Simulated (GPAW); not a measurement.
# Angle-resolved view of the (110) face of fcc Al (12-atom slab)

Aim: the bands that angle-resolved photoemission would see on the (110) face of fcc Al (12-atom slab), and the vacuum level.

From the literature, measured:
- Work function, clean Al(110): 4.28 eV (quoted literature experimental value). Quoted in “Microstructure, Corrosion and Mechanical Properties of TiC Particles/Al-5Mg Composite Fillers for Tungsten Arc Welding of 5083 Aluminum Alloy”, 2019, pmc:6766326.

Program: GPAW 26.7.0. Level of theory: DFT, PBEsol, PAW datasets of GPAW, plane waves, scalar-relativistic. Results are calculated unless marked as measured.

## (1) Set-up

The cell holds 12 atoms: 12 Al. Cell: a = 4.050 Å, b = 2.864 Å, c = 31.749 Å, α = 90.0°, β = 90.0°, γ = 90.0°. It derives from Al. How the cell was made: stoichiometric; both faces alike. Regions: L1, 1 atom (1 Al); L2, 1 atom (1 Al); L3, 1 atom (1 Al); mid, 2 atoms (2 Al); rest, 7 atoms (7 Al). Vacuum lies along c.

Structure file:

```
Al
1.0
     4.04961    0.00000    0.00000
     0.00000    2.86351    0.00000
     0.00000    0.00000   31.74929
Al
12
Direct
  0.00000 0.00000 0.74803
  0.50000 0.50000 0.70293
  0.00000 0.00000 0.65783
  0.50000 0.50000 0.61274
  0.00000 0.00000 0.56764
  0.50000 0.50000 0.52255
  0.00000 0.00000 0.47745
  0.50000 0.50000 0.43236
  0.00000 0.00000 0.38726
  0.50000 0.50000 0.34217
  0.00000 0.00000 0.29707
  0.50000 0.50000 0.25197
```

## (2) Relaxing the atoms

Levels and vacuum steps follow bond lengths, so the atoms are relaxed first. 4 atoms are held to stand for the bulk.

run.py reads:

```python
import json
import numpy as np
from ase import Atoms
from ase.parallel import paropen
from gpaw import GPAW, PW, FermiDirac, Mixer, MixerDif, setup_paths
from ase.constraints import FixAtoms
from ase.optimize import BFGS

setup_paths.insert(0, '.')
atoms = Atoms(['Al', 'Al', 'Al', 'Al', 'Al', 'Al', 'Al', 'Al', 'Al', 'Al', 'Al', 'Al'],
              cell=[[4.04961, 0.0, 0.0], [0.0, 2.863507, 0.0], [0.0, 0.0, 31.749287]],
              scaled_positions=[[1.0, 0.0, 0.748026], [0.5, 0.5, 0.70293], [1.0, 0.0, 0.657835], [0.5, 0.5, 0.612739], [1.0, 0.0, 0.567643], [0.5, 0.5, 0.522548], [1.0, 0.0, 0.477452], [0.5, 0.5, 0.432357], [1.0, 0.0, 0.387261], [0.5, 0.5, 0.342165], [1.0, 0.0, 0.29707], [0.5, 0.5, 0.251974]],
              pbc=(True, True, True))
params = dict(mode=PW(420),
              xc='PBEsol',
              kpts={'size': (8, 10, 1), 'gamma': True},
              occupations=FermiDirac(0.05),
              nbands=-11,
              maxiter=200,
              txt='gs.txt',
              mixer=Mixer(0.05, 8, 80))
atoms.set_constraint(FixAtoms([4, 5, 6, 7]))
atoms.calc = calc = GPAW(**params)
opt = BFGS(atoms, trajectory='relax.traj', logfile='relax.log')
done = opt.run(fmax=0.03, steps=45)
atoms.get_potential_energy()
ef = calc.get_fermi_level()
nk, ns = len(calc.get_ibz_k_points()), calc.get_number_of_spins()
out = dict(free=atoms.get_potential_energy(force_consistent=True), ef=ef, nel=calc.get_number_of_electrons(), cell=atoms.cell[:], frac=atoms.get_scaled_positions(wrap=False),
           eig=[[calc.get_eigenvalues(k, s) for k in range(nk)] for s in range(ns)], forces=atoms.get_forces(apply_constraint=False), done=bool(done))
out['v'] = calc.get_electrostatic_potential().mean(axis=(0, 1))
with paropen('out.json', 'w') as f:
    json.dump(out, f, default=lambda a: a.tolist())
```

Started as:

```sh
$ gpaw-setup -f PBEsol Al > setup.log
$ OMP_NUM_THREADS=1 mpirun -n 4 gpaw python run.py > run.log
```

Log:

```text
__  _  _
 | _ |_)|_||  |
 |__||  | ||/\| - 26.7.0

units:  Angstrom and eV
cores:  4
OpenMP: True

Versions:

Paths:

Git-hashes:

OMP_NUM_THREADS: 1

Environment variables:
  GPAW_CPUPY:          False
  GPAW_DEBUG:          False
  GPAW_MPI_BACKEND:    cgpaw
  GPAW_MPI_OPTIONS:    None
  GPAW_NO_C_EXTENSION: False
  GPAW_NO_GPU_MPI:     False
  GPAW_TRACE:          False
  GPAW_USE_GPUS:       False

Input parameters:
  mode=PW(ecut=420.0),
  kpts=MonkhorstPack(size=(8, 10, 1), gamma=True),
  maxiter=200,
  mixer=Pulay(name='pulay', nmaxold=8, beta=0.05, weight=80, sigma=0.015, g_ss=None),
  nbands=-11,
  occupations=Occupations(name='fermi-dirac', width=0.05, fixmagmom=False),
  xc=XC(name='PBEsol')

Diagonalizing LCAO Hamiltonian
Converting LCAO to pw mode
   .---------.
  /|         |
 * |         |
 | |         |
 | |         |
 | |         |
 | |         |
 | |         |
 | |         |
 | |         |
 | |         |
 | |         |
 Al|         |
 | |   Al    |
 | |         |
 Al|         |
 | |   Al    |
 | |         |
 | |         |
 Al|         |
 | |   Al    |
 | |         |
 Al|         |
 | |   Al    |
 | |         |
 | |         |
 Al|         |
 | |   Al    |
 | |         |
 Al|         |
 | |   Al    |
[...]
| .---------.
 |/         /
 *---------*

Atoms  # Å, Bohr magnetons
|    | symbol |        x |        y |         z |    initial magnetic moments |
|----|--------|----------|----------|-----------|-----------------------------|
|  0 |     Al | 4.049610 | 0.000000 | 23.749292 | ( 0.0000,  0.0000,  0.0000) |
|  1 |     Al | 2.024805 | 1.431753 | 22.317526 | ( 0.0000,  0.0000,  0.0000) |
|  2 |     Al | 4.049610 | 0.000000 | 20.885792 | ( 0.0000,  0.0000,  0.0000) |
|  3 |     Al | 2.024805 | 1.431753 | 19.454026 | ( 0.0000,  0.0000,  0.0000) |
|  4 |     Al | 4.049610 | 0.000000 | 18.022261 | ( 0.0000,  0.0000,  0.0000) |
|  5 |     Al | 2.024805 | 1.431753 | 16.590526 | ( 0.0000,  0.0000,  0.0000) |
|  6 |     Al | 4.049610 | 0.000000 | 15.158761 | ( 0.0000,  0.0000,  0.0000) |
|  7 |     Al | 2.024805 | 1.431753 | 13.727026 | ( 0.0000,  0.0000,  0.0000) |
|  8 |     Al | 4.049610 | 0.000000 | 12.295261 | ( 0.0000,  0.0000,  0.0000) |
|  9 |     Al | 2.024805 | 1.431753 | 10.863495 | ( 0.0000,  0.0000,  0.0000) |
| 10 |     Al | 4.049610 | 0.000000 |  9.431761 | ( 0.0000,  0.0000,  0.0000) |
| 11 |     Al | 2.024805 | 1.431753 |  7.999995 | ( 0.0000,  0.0000,  0.0000) |

Unit cell  # Å
| periodic |        x |        y |         z |   lengths |    angles |
|----------|----------|----------|-----------|-----------|-----------|
|      yes | 4.049610 | 0.000000 |  0.000000 |  4.049610 | 90.000000 |
|      yes | 0.000000 | 2.863507 |  0.000000 |  2.863507 | 90.000000 |
|      yes | 0.000000 | 0.000000 | 31.749287 | 31.749287 | 90.000000 |

Number of symmetries: 4
Symmetry operations  # r_c * U_cc + t_c -> r_c
|   | kind |            matrix            |
|---|------|------------------------------|
| 0 |  E   |  1, 0, 0,  0, 1, 0,  0, 0, 1 |
| 1 |  σ   |  1, 0, 0,  0,-1, 0,  0, 0, 1 |
| 2 |  σ   | -1, 0, 0,  0, 1, 0,  0, 0, 1 |
| 3 |  C2  | -1, 0, 0,  0,-1, 0,  0, 0, 1 |

BZ-sampling:
  Number of BZ points: 80
  Number of IBZ points: 30

  Monkhorst-Pack size: [8, 10, 1]
  Monkhorst-Pack shift: [0.0625, 0.05, 0.0]

K-points  # in reciprocal-cell coordinates
|     |                                coordinates |     weight |
|-----|--------------------------------------------|------------|
|   0 | (  0.00000000,   0.00000000,   0.00000000) | 0.01250000 |
|   1 | (  0.00000000,   0.10000000,   0.00000000) | 0.02500000 |
|   2 | (  0.00000000,   0.20000000,   0.00000000) | 0.02500000 |
|   3 | (  0.00000000,   0.30000000,   0.00000000) | 0.02500000 |
|   4 | (  0.00000000,   0.40000000,   0.00000000) | 0.02500000 |
|   5 | (  0.00000000,   0.50000000,   0.00000000) | 0.01250000 |
|   6 | (  0.12500000,   0.00000000,   0.00000000) | 0.02500000 |
|   7 | (  0.12500000,   0.10000000,   0.00000000) | 0.05000000 |
|   8 | (  0.12500000,   0.20000000,   0.00000000) | 0.05000000 |
|   9 | (  0.12500000,   0.30000000,   0.00000000) | 0.05000000 |
| ... |                                            |            |
|  29 | (  0.50000000,   0.50000000,   0.00000000) | 0.01250000 |

Plane wave coefficients: 7237
Cutoff: 420.0 eV

Spin-components: 1 (collinear spins)
Bands:           29
Projectors:      60
Spin-degeneracy: 2
Datatype:        complex128

  Storage: CPU
  Wave functions: 100_599_840 bytes (25_149_960 per core)
  Projectors: 90_192_960 bytes (22_548_240 per core)

Parallelization:
  kpt:    4
  domain: 1
  band:   1

Density:
  Valence electrons: 36.0
  Components: 1
  Grid points: [ 20  14 160]
  Charge: 0.0  # |e|

Potential:
  Grid points: [ 20  14 160]

species:
  Al:
    name:    Aluminium
    Z:       13.0
    valence: 3
    core:    10
    charge:  0.0  # [|e|]
    compensation charges:
      type: gauss
      rc: 0.34  # [Å]
      lmax: 2
    cutoffs:
      filter: 1.91  # [Å]
      core: 2.36  # [Å]
    projectors
    | kind |    occ | energy [eV] | rcut [Å] |
    |------|--------|-------------|----------|
    |   3s |  2.000 |      -7.715 |    1.085 |
    |   3p |  1.000 |      -2.689 |    1.085 |
    |    s |        |      19.497 |    1.085 |
    |    p |        |      24.522 |    1.085 |
    |    d |        |       0.000 |    1.085 |

    Using partial waves for Al as LCAO basis

Reference energy: -79081.532723  # eV

eigensolver:
  PPCG
  Converge bands: occupied
  niter=2

density mixing:
  Pulay-Mixer
  Linear mixing parameters: 0.05
  Old densities: 8
  Fourier metric: weight=80, sigma=0.015

occupation numbers:
  Fermi-Dirac:
    width: 0.0500  # eV

poisson solver:
  ecut: 3360.0  # eV

xc functional:
  name: PBEsol with 2 nearest neighbor stencil

Initialization done in: 7.227 s

convergence criteria:
- Maximum [total energy] change in last 3 cyles: 0.0005 eV / valence electron
- Maximum integral of absolute [dens]ity change: 0.0001 electrons / valence electron
- Maximum integral of absolute [eigenst]ate change: 4e-08 eV^2 / valence electron
maximum number of iterations: 200

SCF iterations
|iter     |     time |      energy | eigst |  dens |
|---------|----------|-------------|-------|-------|
|iter:   1|       0s |  -47.761432 | -0.18 |       |
|iter:   2|       4s |  -47.632514 | -1.60 | -0.90 |
|iter:   3|       8s |  -47.451074 | -2.63 | -0.97 |
|iter:   4|      13s |  -47.336913 | -2.69 | -0.98 |
|iter:   5|      17s |  -47.345383 | -3.61 | -1.09 |
|iter:   6|      21s |  -47.343486c| -2.98 | -1.11 |
[...]
Xc:              -67.344044
  Entropy:          -0.048770
  Spinorbit:         0.000000
  ----------------------------
  Free energy:     -47.348678
  Extrapolated:    -47.324293

dipole moment: (-41.780556, -29.543318, 0.004404)  # |e|*Ang

Fermi level: 2.019
Eigenvalues  # (at kpt = [0.000, 0.000, 0.000])
| band index |      eig [eV] | occ [0-2] |
|------------|---------------|-----------|
[...]
|        ... |               |           |
[...]
|        ... |               |           |
[...]
No gap
No difference between direct/indirect transitions

Forces  # eV/Ang
|       x |       y |        z |
|---------|---------|----------|
[...]
Force computation time: 1.768  # s
   .---------.
  /|         |
 * |         |
[...]
Al|         |
 | |   Al    |
[...]
Al|         |
 | |   Al    |
[...]
| .---------.
 |/         /
 *---------*

Atoms  # Å, Bohr magnetons
|    | symbol |        x |         y |         z |    initial magnetic moments |
|----|--------|----------|-----------|-----------|-----------------------------|
[...]
Unit cell  # Å
| periodic |        x |        y |         z |   lengths |    angles |
|----------|----------|----------|-----------|-----------|-----------|
|      yes | 4.049610 | 0.000000 |  0.000000 |  4.049610 | 90.000000 |
|      yes | 0.000000 | 2.863507 |  0.000000 |  2.863507 | 90.000000 |
|      yes | 0.000000 | 0.000000 | 31.749287 | 31.749287 | 90.000000 |

Initialization done in: 1.416 s

convergence criteria:
- Maximum [total energy] change in last 3 cyles: 0.0005 eV / valence electron
- Maximum integral of absolute [dens]ity change: 0.0001 electrons / valence electron
- Maximum integral of absolute [eigenst]ate change: 4e-08 eV^2 / valence electron
maximum number of iterations: 200

SCF iterations
|iter     |     time |      energy | eigst |  dens |
|---------|----------|-------------|-------|-------|
|iter:   1|     248s |  -47.325923c| -5.66 |       |
[...]
|iter:   5|     268s |  -47.324440c| -7.17 | -3.67 |
|iter:   6|     272s |  -47.324436c| -7.65c| -4.03c|

Converged in 6 steps
SCF loop duration: 27.319 s (4.553 s/step)
Energy contributions relative to reference atoms: (reference = -79081.532723)

Energy contributions:
  Kinetic:          41.692460
  Coulomb:         -21.586256
  Zero:             -0.070956
  External:          0.000000
  Xc:              -67.335277
  Entropy:          -0.048816
  Spinorbit:         0.000000
  ----------------------------
  Free energy:     -47.348844
  Extrapolated:    -47.324436

dipole moment: (-41.780311, -29.543144, 0.006190)  # |e|*Ang

Fermi level: 2.017
Eigenvalues  # (at kpt = [0.000, 0.000, 0.000])
| band index |      eig [eV] | occ [0-2] |
|------------|---------------|-----------|
[...]
|        ... |               |           |
[...]
|        ... |               |           |
[...]
No gap
No difference between direct/indirect transitions

Forces  # eV/Ang
|       x |       y |        z |
|---------|---------|----------|
[...]
Force computation time: 1.691  # s
   .---------.
  /|         |
 * |         |
[...]
Al|         |
 | |   Al    |
[...]
Al|         |
 | |   Al    |
[...]
Al|         |
 | |   Al    |
[...]
Al|         |
 | |   Al    |
[...]
Al|         |
 | |   Al    |
[...]
Al|         |
 | |   Al    |
 | |         |
 | |         |
 | |         |
 | |         |
 | |         |
 | |         |
 | |         |
 | |         |
 | .---------.
 |/         /
 *---------*

Atoms  # Å, Bohr magnetons
|    | symbol |        x |         y |         z |    initial magnetic moments |
|----|--------|----------|-----------|-----------|-----------------------------|
[...]
|  4 |     Al | 4.049610 |  0.000000 | 18.022261 | ( 0.0000,  0.0000,  0.0000) |
|  5 |     Al | 2.024805 |  1.431753 | 16.590526 | ( 0.0000,  0.0000,  0.0000) |
|  6 |     Al | 4.049610 |  0.000000 | 15.158761 | ( 0.0000,  0.0000,  0.0000) |
|  7 |     Al | 2.024805 |  1.431753 | 13.727026 | ( 0.0000,  0.0000,  0.0000) |
|  8 |     Al | 4.049610 | -0.000000 | 12.265109 | ( 0.0000,  0.0000,  0.0000) |
|  9 |     Al | 2.024805 |  1.431753 | 10.867458 | ( 0.0000,  0.0000,  0.0000) |
| 10 |     Al | 4.049610 |  0.000000 |  9.364271 | ( 0.0000,  0.0000,  0.0000) |
| 11 |     Al | 2.024805 |  1.431753 |  8.086718 | ( 0.0000,  0.0000,  0.0000) |

Unit cell  # Å
| periodic |        x |        y |         z |   lengths |    angles |
|----------|----------|----------|-----------|-----------|-----------|
|      yes | 4.049610 | 0.000000 |  0.000000 |  4.049610 | 90.000000 |
|      yes | 0.000000 | 2.863507 |  0.000000 |  2.863507 | 90.000000 |
|      yes | 0.000000 | 0.000000 | 31.749287 | 31.749287 | 90.000000 |

Initialization done in: 1.541 s

convergence criteria:
- Maximum [total energy] change in last 3 cyles: 0.0005 eV / valence electron
- Maximum integral of absolute [dens]ity change: 0.0001 electrons / valence electron
- Maximum integral of absolute [eigenst]ate change: 4e-08 eV^2 / valence electron
maximum number of iterations: 200

SCF iterations
|iter     |     time |      energy | eigst |  dens |
|---------|----------|-------------|-------|-------|
|iter:   1|     279s |  -47.326801c| -4.01 |       |
|iter:   2|     284s |  -47.326162c| -4.96 | -2.46 |
|iter:   3|     288s |  -47.325965c| -5.69 | -2.62 |
|iter:   4|     293s |  -47.325252c| -5.77 | -2.62 |
|iter:   5|     298s |  -47.325130c| -5.85 | -2.86 |
|iter:   6|     302s |  -47.325074c| -6.46 | -3.08 |
|iter:   7|     308s |  -47.325060c| -6.85 | -3.37 |
|iter:   8|     312s |  -47.325061c| -7.48c| -3.61 |
|iter:   9|     317s |  -47.325066c| -7.35 | -3.81 |
|iter:  10|     321s |  -47.325063c| -7.78c| -4.01c|

Converged in 10 steps
SCF loop duration: 46.518 s (4.652 s/step)
Energy contributions relative to reference atoms: (reference = -79081.532723)

Energy contributions:
  Kinetic:          41.823999
  Coulomb:         -21.687548
  Zero:             -0.070999
  External:          0.000000
  Xc:              -67.365952
  Entropy:          -0.049127
  Spinorbit:         0.000000
  ----------------------------
  Free energy:     -47.349627
  Extrapolated:    -47.325063

dipole moment: (-41.781487, -29.543976, -0.004045)  # |e|*Ang

Fermi level: 2.020
Eigenvalues  # (at kpt = [0.000, 0.000, 0.000])
| band index |      eig [eV] | occ [0-2] |
|------------|---------------|-----------|
[...]
|        ... |               |           |
[...]
|         20 |         2.756 |     0.000 |
|         21 |         3.149 |     0.000 |
|         22 |         3.931 |     0.000 |
|         23 |         4.163 |     0.000 |
|         24 |         4.435 |     0.000 |
|         25 |         5.288 |     0.000 |
|         26 |         5.645 |     0.000 |
|        ... |               |           |
|         28 |         6.097 |     0.000 |

No gap
No difference between direct/indirect transitions

Forces  # eV/Ang
|       x |       y |        z |
|---------|---------|----------|
[...]
| 0.00000 | 0.00000 | -0.04399 |  # Al   4
| 0.00000 | 0.00000 | -0.00442 |  # Al   5
| 0.00000 | 0.00000 |  0.00429 |  # Al   6
| 0.00000 | 0.00000 |  0.04410 |  # Al   7
| 0.00000 | 0.00000 |  0.00654 |  # Al   8
| 0.00000 | 0.00000 | -0.01330 |  # Al   9
| 0.00000 | 0.00000 |  0.00798 |  # Al  10
| 0.00000 | 0.00000 |  0.01680 |  # Al  11

Force computation time: 1.930  # s

timing:  # [seconds]
  Total:  335.521  # ━━━━━━━━━━━━━━━━━━━━━━━━━━━━━━━━━━━━━━━━━━━━━━━━━━━━━━━━
  Init:     5.966  # ━
  SCF:    310.466  # ━━━━━━━━━━━━━━━━━━━━━━━━━━━━━━━━━━━━━━━━━━━━━━━━━━━━
  Forces:   9.543  # ━╸
  Move:     6.895  # ━

Max RSS: 287.402  # MiB
```

Wall time 5.7 min (4 MPI ranks of AMD EPYC 7R43, shared host).

Step by step:

```
step  energy less that of the first step (eV)  largest force (eV/Å)
   1                                   0.0000                0.3199
   2                                  -0.0049                0.3061
   3                                  -0.0484                0.0823
   4                                  -0.0493                0.0564
   5                                  -0.0495                0.0506
   6                                  -0.0501                0.0169
```

The atoms that moved most (Å):

| atom | dx | dy | dz | length |
| --- | --- | --- | --- | --- |
| Al12 | 0.000 | 0.000 | 0.087 | 0.087 |
| Al1 | 0.000 | 0.000 | -0.087 | 0.087 |
| Al2 | 0.000 | 0.000 | 0.068 | 0.068 |
| Al11 | 0.000 | 0.000 | -0.067 | 0.067 |
| Al4 | 0.000 | 0.000 | 0.030 | 0.030 |
| Al9 | 0.000 | 0.000 | -0.030 | 0.030 |

The relaxed structure:

```xyz
12
Lattice="4.0496 0.0000 0.0000 0.0000 2.8635 0.0000 0.0000 0.0000 31.7493" Properties=species:S:1:pos:R:3
Al    4.0496    0.0000   23.6627
Al    2.0248    1.4318   22.3851
Al    4.0496    0.0000   20.8819
Al    2.0248    1.4318   19.4842
Al    4.0496    0.0000   18.0223
Al    2.0248    1.4318   16.5905
Al    4.0496    0.0000   15.1588
Al    2.0248    1.4318   13.7270
Al    4.0496    0.0000   12.2651
Al    2.0248    1.4318   10.8675
Al    4.0496    0.0000    9.3643
Al    2.0248    1.4318    8.0867
```

This step gave:

| Quantity | Value |
| --- | --- |
| free energy | -47.35 eV |
| Fermi energy | 2.020 eV |
| work function, upper face | 4.057 eV |
| work function, lower face | 4.057 eV |

The relaxation ends 4.2 meV an atom lower, with a reported largest force of 0.017 eV/Å.

[end of part 1 of 3]

[Logs are printed without paths, hosts, clocks, repeated set-up lines and the standing remarks that a program may print on its own settings, such as how far it seeks lower states.]

[Hosts, paths, dates, database ids (printed as entryN), source tags and the programs' standing remarks are cut or masked in the printed files.]

[Maps of the electrostatic potential energy from the unnamed code leave out the sawtooth potential of an applied field or a dipole correction, so their vacuum need not be flat; work functions include it.]
